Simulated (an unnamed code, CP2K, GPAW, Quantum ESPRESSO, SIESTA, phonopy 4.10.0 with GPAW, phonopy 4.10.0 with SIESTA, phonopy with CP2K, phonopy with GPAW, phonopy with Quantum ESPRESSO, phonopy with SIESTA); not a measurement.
# SnS (F-43m): zone-centre modes from displaced atoms, part 2 of 3

Is this structure of SnS (F-43m) stable at the zone centre, and do the programs agree?

Quantum ESPRESSO 7.5; DFT LDA, plane waves, GBRV ultrasoft pseudopotentials (first level; the others are named where they enter).

So far, highest optical zone-centre mode (no LO-TO term) (cm⁻¹): step 5 (force constants by phonopy, Quantum ESPRESSO LDA (own cell)) 166.

## 8. Force constants by phonopy, GPAW LDA (own cell)

Level of this step: DFT LDA, scalar-relativistic, plane waves, GPAW PAW setups (phonopy 4.10.0 with GPAW).

The input, phonons.py:

```python
import numpy as np
import phonopy

ph = phonopy.load('phonopy_disp.yaml', produce_fc=False, is_nac=False)
f = np.load('forces.npy')
ph.forces = f - f.mean(axis=1, keepdims=True)
ph.produce_force_constants()
ph.symmetrize_force_constants()
ph.run_qpoints([[0, 0, 0]])
print('THz', np.round(ph.qpoints.frequencies[0], 3))
ph.set_irreps([0, 0, 0], degeneracy_tolerance=0.05)
ph.show_irreps()
```

The run is started by

```console
$ python phonons.py
```

Output:

```text
THz [-0.     0.     0.     4.822  4.822  4.822]

-------------------------------
  Irreducible representations
-------------------------------
q-point: [0. 0. 0.]
Point group: -43m
Point group at q-point: -43m

Original rotation matrices:

     1         2         3         4         5         6
 --------  --------  --------  --------  --------  --------
  1  0  0  -1 -1 -1   0  1  0   0  0  1   0  0  1   1  0  0
  0  1  0   0  0  1   1  0  0  -1 -1 -1  -1 -1 -1   0  1  0
  0  0  1   1  0  0  -1 -1 -1   0  1  0   1  0  0  -1 -1 -1

     7         8         9        10        11        12
 --------  --------  --------  --------  --------  --------
 -1 -1 -1   0  1  0   0  0  1   1  0  0  -1 -1 -1   0  1  0
  0  0  1   1  0  0   0  1  0   0  0  1   1  0  0  -1 -1 -1
  0  1  0   0  0  1  -1 -1 -1   0  1  0   0  0  1   1  0  0

    13        14        15        16        17        18
 --------  --------  --------  --------  --------  --------
  1  0  0  -1 -1 -1   0  1  0   0  0  1  -1 -1 -1   0  1  0
 -1 -1 -1   0  1  0   0  0  1   1  0  0   0  1  0   0  0  1
  0  1  0   0  0  1   1  0  0  -1 -1 -1   1  0  0  -1 -1 -1

    19        20        21        22        23        24
 --------  --------  --------  --------  --------  --------
  0  0  1   1  0  0   0  1  0   0  0  1   1  0  0  -1 -1 -1
  1  0  0  -1 -1 -1  -1 -1 -1   0  1  0   0  0  1   1  0  0
  0  1  0   0  0  1   0  0  1   1  0  0  -1 -1 -1   0  1  0

Transformation matrix:

-0.500  0.000 -0.500
 0.000  0.500  0.500
 0.500  0.500  0.000

Rotation matrices after transformation matrix:

     E        S4        C2        S4        C2        sgd
 --------  --------  --------  --------  --------  --------
  1  0  0   0  1  0  -1  0  0   0 -1  0   1  0  0   0  1  0
  0  1  0  -1  0  0   0 -1  0   1  0  0   0 -1  0   1  0  0
  0  0  1   0  0 -1   0  0  1   0  0 -1   0  0 -1   0  0  1

    C2        sgd       C3        sgd       C3        S4
 --------  --------  --------  --------  --------  --------
 -1  0  0   0 -1  0   0  0  1   0  0 -1   0  0  1   0  0 -1
  0  1  0  -1  0  0   1  0  0   0  1  0  -1  0  0   0 -1  0
  0  0 -1   0  0  1   0  1  0  -1  0  0   0 -1  0   1  0  0

    C3        sgd       C3        S4        C3        S4
 --------  --------  --------  --------  --------  --------
  0  0 -1   0  0  1   0  0 -1   0  0  1   0  1  0  -1  0  0
  1  0  0   0  1  0  -1  0  0   0 -1  0   0  0  1   0  0 -1
  0 -1  0   1  0  0   0  1  0  -1  0  0   1  0  0   0  1  0

    C3        sgd       C3        sgd       C3        S4
 --------  --------  --------  --------  --------  --------
  0 -1  0   1  0  0   0 -1  0   1  0  0   0  1  0  -1  0  0
  0  0  1   0  0 -1   0  0 -1   0  0  1   0  0 -1   0  0  1
 -1  0  0   0 -1  0   1  0  0   0  1  0  -1  0  0   0 -1  0

Character table:

  1 (  -0.000): T2
    ( 3,   0.0) ( 1, 180.0) ( 1, 180.0) ( 1, 180.0) ( 1, 180.0) ( 1,   0.0)
    ( 1, 180.0) ( 1,   0.0) ( 0,   0.0) ( 1,   0.0) ( 0,   0.0) ( 1, 180.0)
    ( 0,   0.0) ( 1,   0.0) ( 0,   0.0) ( 1, 180.0) ( 0,   0.0) ( 1, 180.0)
    ( 0,   0.0) ( 1,   0.0) ( 0,   0.0) ( 1,   0.0) ( 0,   0.0) ( 1, 180.0)

  4 (   4.822): T2
    ( 3,   0.0) ( 1, 180.0) ( 1, 180.0) ( 1, 180.0) ( 1, 180.0) ( 1,   0.0)
    ( 1, 180.0) ( 1,   0.0) ( 0,   0.0) ( 1,   0.0) ( 0,   0.0) ( 1, 180.0)
    ( 0,   0.0) ( 1,   0.0) ( 0,   0.0) ( 1, 180.0) ( 0,   0.0) ( 1, 180.0)
    ( 0,   0.0) ( 1,   0.0) ( 0,   0.0) ( 1,   0.0) ( 0,   0.0) ( 1, 180.0)
```

Numbers from this step:

- highest optical zone-centre mode (no LO-TO term): 160.8 cm⁻¹
- lowest optical zone-centre mode: 160.8 cm⁻¹

No LO-TO term; unit eigenvectors of the mass-weighted matrix. Modes at Γ, with each element's share of the kinetic energy:

```csv
mode,frequency (cm⁻¹),symmetry,Sn %,S %
1,0.0,T2,79,21
2,0.0,T2,79,21
3,0.0,T2,79,21
4,160.8,T2,21,79
5,160.8,T2,21,79
6,160.8,T2,21,79
```

The highest optical mode goes from 166 cm⁻¹ in the first level to 161 cm⁻¹, in a cell 1.2 % larger, which alone would push it that way.

## 9. Side by side: Quantum ESPRESSO LDA GBRV ultrasoft 40 (own cell) and GPAW LDA 600 (own cell)

Both runs label their modes, so like is set beside like.

Worked out from the results:

| Property | Result |
| --- | --- |
| root-mean-square difference | 5.15 cm⁻¹ |
| largest difference | 5.15 cm⁻¹ |

Optical modes, paired by symmetry label. Frequencies side by side, by row:

```csv
q (reciprocal lattice),mode,Quantum ESPRESSO LDA GBRV ultrasoft 40 (own cell) (cm⁻¹),GPAW LDA 600 (own cell) (cm⁻¹)
0 0 0,4,166,160.8
0 0 0,5,166,160.8
0 0 0,6,166,160.8
```

The largest difference on the solved modes is 5.2 cm⁻¹, 3.1 % of the first level's highest frequency, on a mode that goes from 166 to 161 cm⁻¹.

## 10. The level's own cell, SIESTA LDA TZP

A level has its own equilibrium cell, which is sought here; levels that aren't relaxed below take the first one's cell. Strictly confined atomic orbitals (TZP) keep the basis small; forces then carry an error of the basis and a ripple from the real-space grid.

This step: DFT LDA, numerical atomic orbitals (TZP), PseudoDojo norm-conserving pseudopotentials converted to PSML (SIESTA 5.4.2).

The input, relax.py:

```python
import os
import numpy as np
from ase.io import read, write
from ase.units import Rydberg
from ase.calculators.siesta import Siesta
from ase.calculators.siesta.parameters import Species
from ase.constraints import FixSymmetry
from ase.optimize import BFGS
from ase.filters import FrechetCellFilter

def calculator(label):
    return Siesta(label='siesta', directory=label, command='mpirun -n 4 siesta < PREFIX.fdf > PREFIX.out', xc='PW92', basis_set='TZP',
                  energy_shift=0.01 * Rydberg, mesh_cutoff=800 * Rydberg, spin='non-polarized', pseudo_path=os.path.abspath('pseudo'), symlink_pseudos=True,
                  species=[Species(symbol=e, basis_set='TZP', pseudopotential=e + '.psml') for e in ['Sn', 'S']],
                  fdf_arguments={'kgrid.MonkhorstPack': ['8 0 0 0.0', '0 8 0 0.0', '0 0 8 0.0'], 'SCF.DM.Tolerance': 1e-6, 'MaxSCFIterations': 200, 'SCF.MustConverge': True,
                                 'ElectronicTemperature': '0.1 eV', 'SCF.Mixer.Weight': 0.2, 'SCF.Mixer.History': 8, 'Diag.ParallelOverK': True,
                                 'Grid.CellSampling': ['0.5 0.5 0.0', '0.5 0.0 0.5', '0.0 0.5 0.5']})

atoms = read('POSCAR')
atoms.set_constraint(FixSymmetry(atoms, symprec=1e-3))
atoms.calc = calculator('relax')
opt = BFGS(FrechetCellFilter(atoms), trajectory='relax.traj')
if not opt.run(fmax=0.002, steps=80):
    raise RuntimeError('relaxation not converged')
print('cell', atoms.cell.cellpar().round(4), 'volume per atom', round(atoms.get_volume() / len(atoms), 4))
```

The input, POSCAR:

```
Sn S 
 1.0000000000000000
    -3.1544192999999989    0.0000000000000000    3.1544192999999989
     0.0000000000000000    3.1544192999999954    3.1544192999999985
    -3.1544192999999989    3.1544192999999958    0.0000000000000000
 Sn  S  
   1   1
Direct
 -0.0000000000000000  0.0000000000000000  0.0000000000000000
  0.7500000000000002  0.7500000000000000  0.7499999999999999
```

The run is started by

```console
$ python relax.py
```

Output:

```text
[clock times left out]
Step          Energy          fmax
BFGS:    0    -2438.174361        0.076560
BFGS:    1    -2438.174585        0.061568
BFGS:    2    -2438.174992        0.000137
cell [ 4.4735  4.4735  4.4735 60.     60.     60.    ] volume per atom 31.6517
```

Hardware: 4 MPI ranks of Intel Xeon at 2.50GHz (Skylake/Cascade Lake), shared host.

The steps of the relaxation:

```csv
step,energy less that of the first step (eV),largest force (eV/Å),volume (Å³)
1,0.0000,0.0003,62.78
2,-0.0002,0.0001,62.88
3,-0.0006,0.0002,63.30
```

| conventional cell, symmetrised | before | after | change |
| --- | --- | --- | --- |
| a (Å) | 6.309 | 6.326 | +0.3 % |
| b (Å) | 6.309 | 6.326 | +0.3 % |
| c (Å) | 6.309 | 6.326 | +0.3 % |
| volume (Å³/atom) | 31.39 | 31.65 | +0.8 % |

The relaxed structure:

```xyz
2
Lattice="-3.1632 0.0000 3.1632 0.0000 3.1632 3.1632 -3.1632 3.1632 0.0000" Properties=species:S:1:pos:R:3 pbc="T T T"
Sn    0.0000    0.0000    0.0000
S    -4.7449    4.7449    4.7449
```

Numbers from this step:

```
volume per atom : 31.65 Å³
```

Its volume is 0.8 % above that of the first level.

## 11. Displaced cells, SIESTA LDA TZP (own cell)

The input, forces.py:

```python
import os
import numpy as np
from ase.io import read, write
from ase.units import Rydberg
from ase.calculators.siesta import Siesta
from ase.calculators.siesta.parameters import Species
from glob import glob

def calculator(label):
    return Siesta(label='siesta', directory=label, command='mpirun -n 4 siesta < PREFIX.fdf > PREFIX.out', xc='PW92', basis_set='TZP',
                  energy_shift=0.01 * Rydberg, mesh_cutoff=800 * Rydberg, spin='non-polarized', pseudo_path=os.path.abspath('pseudo'), symlink_pseudos=True,
                  species=[Species(symbol=e, basis_set='TZP', pseudopotential=e + '.psml') for e in ['Sn', 'S']],
                  fdf_arguments={'kgrid.MonkhorstPack': ['8 0 0 0.0', '0 8 0 0.0', '0 0 8 0.0'], 'SCF.DM.Tolerance': 1e-6, 'MaxSCFIterations': 200, 'SCF.MustConverge': True,
                                 'ElectronicTemperature': '0.1 eV', 'SCF.Mixer.Weight': 0.2, 'SCF.Mixer.History': 8, 'Diag.ParallelOverK': True,
                                 'Grid.CellSampling': ['0.5 0.5 0.0', '0.5 0.0 0.5', '0.0 0.5 0.5']})

forces = []
for name in sorted(glob('POSCAR-*')):
    atoms = read(name, format='vasp')
    atoms.calc = calculator(name.replace('POSCAR', 'disp'))
    forces.append(atoms.get_forces())
    print(name, 'energy', round(atoms.get_potential_energy(), 6), 'eV  largest force', round(float(abs(forces[-1]).max()), 5), 'eV/A', flush=True)
np.save('forces.npy', np.array(forces))
```

The input, POSCAR:

```
Sn S 
 1.0000000000000000
    -3.1632410999999991    0.0000000000000000    3.1632410999999987
     0.0000000000000000    3.1632410999999978    3.1632410999999983
    -3.1632410999999991    3.1632410999999983    0.0000000000000000
 Sn  S  
   1   1
Direct
 -0.0000000000000000  0.0000000000000000  0.0000000000000000
  0.7500000000000001  0.7500000000000000  0.7500000000000000
```

The input, displace.py:

```python
import phonopy
from phonopy.interface.calculator import read_crystal_structure, write_supercells_with_displacements

cell, info = read_crystal_structure('POSCAR', interface_mode='vasp')
ph = phonopy.Phonopy(cell, supercell_matrix=[1, 1, 1], primitive_matrix='P')
ph.generate_displacements(distance=0.02)
write_supercells_with_displacements('vasp', ph.supercell, ph.supercells_with_displacements)
ph.save('phonopy_disp.yaml')
print(len(ph.supercells_with_displacements), 'displaced supercells of', len(ph.supercell), 'atoms')
```

The run is started by

```console
$ python displace.py
$ python forces.py
```

Output:

```text
POSCAR-001 energy -2438.158405 eV  largest force 0.04023 eV/A
POSCAR-002 energy -2438.158409 eV  largest force 0.04041 eV/A
```

Numbers from this step:

| Quantity | Value |
| --- | --- |
| net force left over, by displaced cell | 1.70e-4, 3.80e-4 eV/Å |

The largest force component is 0.040 eV/Å.

## 12. Force constants by phonopy, SIESTA LDA TZP (own cell)

phonons.py is that of step 8.

The run is started by

```console
$ python phonons.py
```

Output:

```text
THz [-0.     0.     0.     5.246  5.246  5.246]

-------------------------------
  Irreducible representations
-------------------------------
q-point: [0. 0. 0.]
Point group: -43m
Point group at q-point: -43m

Original rotation matrices:

     1         2         3         4         5         6
 --------  --------  --------  --------  --------  --------
  1  0  0  -1 -1 -1   0  1  0   0  0  1   0  0  1   1  0  0
  0  1  0   0  0  1   1  0  0  -1 -1 -1  -1 -1 -1   0  1  0
  0  0  1   1  0  0  -1 -1 -1   0  1  0   1  0  0  -1 -1 -1

     7         8         9        10        11        12
 --------  --------  --------  --------  --------  --------
[...]
13        14        15        16        17        18
 --------  --------  --------  --------  --------  --------
[...]
19        20        21        22        23        24
[...]
Transformation matrix:

-0.500  0.000 -0.500
 0.000  0.500  0.500
 0.500  0.500 -0.000

Rotation matrices after transformation matrix:

     E        S4        C2        S4        C2        sgd
[...]
C2        sgd       C3        sgd       C3        S4
[...]
C3        sgd       C3        S4        C3        S4
 --------  --------  --------  --------  --------  --------
[...]
C3        sgd       C3        sgd       C3        S4
 --------  --------  --------  --------  --------  --------
[...]
0  0  1   0  0 -1   0  0 -1   0  0  1   0  0 -1   0  0  1
 -1  0  0   0 -1  0   1  0  0   0  1  0  -1  0  0   0 -1  0

Character table:

  1 (  -0.000): T2
    ( 3,   0.0) ( 1, 180.0) ( 1, 180.0) ( 1, 180.0) ( 1, 180.0) ( 1,   0.0)
    ( 1, 180.0) ( 1,   0.0) ( 0,   0.0) ( 1,   0.0) ( 0,   0.0) ( 1, 180.0)
    ( 0,   0.0) ( 1,   0.0) ( 0,   0.0) ( 1, 180.0) ( 0,   0.0) ( 1, 180.0)
[...]
4 (   5.246): T2
[...]
( 0,   0.0) ( 1,   0.0) ( 0,   0.0) ( 1, 180.0) ( 0,   0.0) ( 1, 180.0)
    ( 0,   0.0) ( 1,   0.0) ( 0,   0.0) ( 1,   0.0) ( 0,   0.0) ( 1, 180.0)
```

Worked out from the results:

| Quantity | Value |
| --- | --- |
| highest optical zone-centre mode (no LO-TO term) | 175.0 cm⁻¹ |
| lowest optical zone-centre mode | 175.0 cm⁻¹ |

No LO-TO term; unit eigenvectors of the mass-weighted matrix. Modes at Γ, with each element's share of the kinetic energy:

| mode | frequency (cm⁻¹) | symmetry | Sn % | S % |
| --- | --- | --- | --- | --- |
| 1 | 0.0 | T2 | 79 | 21 |
| 2 | 0.0 | T2 | 79 | 21 |
| 3 | 0.0 | T2 | 79 | 21 |
| 4 | 175.0 | T2 | 21 | 79 |
| 5 | 175.0 | T2 | 21 | 79 |
| 6 | 175.0 | T2 | 21 | 79 |

The highest optical mode goes from 166 cm⁻¹ in the first level to 175 cm⁻¹, in a cell 0.8 % larger.

## 13. Side by side: Quantum ESPRESSO LDA GBRV ultrasoft 40 (own cell) and SIESTA LDA TZP (own cell)

Worked out from the results:

```yaml
root_mean_square_difference: 8.99 cm⁻¹
largest_difference: 8.99 cm⁻¹
```

Optical modes, paired by symmetry label. Frequencies side by side, by row:

| q (reciprocal lattice) | mode | Quantum ESPRESSO LDA GBRV ultrasoft 40 (own cell) (cm⁻¹) | SIESTA LDA TZP (own cell) (cm⁻¹) |
| --- | --- | --- | --- |
| 0 0 0 | 4 | 166 | 175 |
| 0 0 0 | 5 | 166 | 175 |
| 0 0 0 | 6 | 166 | 175 |

The largest difference on the solved modes is 9.0 cm⁻¹, 5.4 % of the first level's highest frequency, on a mode that goes from 166 to 175 cm⁻¹.

[end of part 2 of 3]

[Host names and launcher messages were left out of these logs when they were recorded.]

[Logs are printed without paths, hosts, clocks, repeated set-up lines and the standing remarks that a program may print on its own settings, such as how far it seeks lower states.]

[Hosts, paths, dates, database ids (printed as entryN), source tags and the programs' standing remarks are cut or masked in the printed files.]
